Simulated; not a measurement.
# Calculated records

## VSe2 (model structure) sheet: optical absorption

The cell holds 3 atoms: 2 Se and 1 V. Its edges and angles: a = 3.344 Å, b = 3.344 Å, c = 18.150 Å, α = 90.0°, β = 90.0°, γ = 120.0°. All Ta replaced by V in a single layer of TaSe2. Vacuum lies along c.

```yaml
method: DFT, PBE, plane-wave PAW, default files, scalar-relativistic, independent-particle optical response without local fields (and 2 further levels or steps)
program: unnamed code
settings_of_one_run: response mesh 21×21×1, line width 0.15 eV, carrier damping 0.03 eV, cutoff 420 eV, Fermi-Dirac occupations, smearing width 0.05 eV, geometry relaxed, collinear spin, starting moments 0 0 2 μB
cost: 3 runs, 43 s in all on 4 threads of Intel Xeon 6975P-C (Granite Rapids), shared host (the runs of this entry)
notes: The run is spin-polarised, with a total moment of 0.67 μB a cell (absolute 0.91). Values taken over the cell’s volume include its vacuum. The program’s warnings: optics band completion and optics on partly filled bands. The Fermi-Dirac width of 0.05 eV acts as an electron temperature of 580 K in the carriers’ term. The carriers’ damping of 0.03 eV is typed, not computed; it shapes the response at the lowest energies. The magnetic state comes from one start and need not be the lowest.
gap_on_the_path: 0 eV
strongest_absorbance_peak: 10.1 eV
peak_absorbance: 16.5 %
```

At this level (PBE, independent particles) the VSe2 sheet is metallic or nearly so and absorbs 5.8 % of green light at normal incidence. In the base run the highest peak of the absorbance, the carriers’ rise at the lowest energies apart, is 16.5 % of normally incident light, at 10.13 eV (E ∥ x, up to 12 eV).

[Logs are printed without paths, hosts, clocks, repeated set-up lines and the standing remarks that a program may print on its own settings, such as how far it seeks lower states.]

[Hosts, paths, dates, database ids (printed as entryN), source tags and the programs' standing remarks are cut or masked in the printed files.]
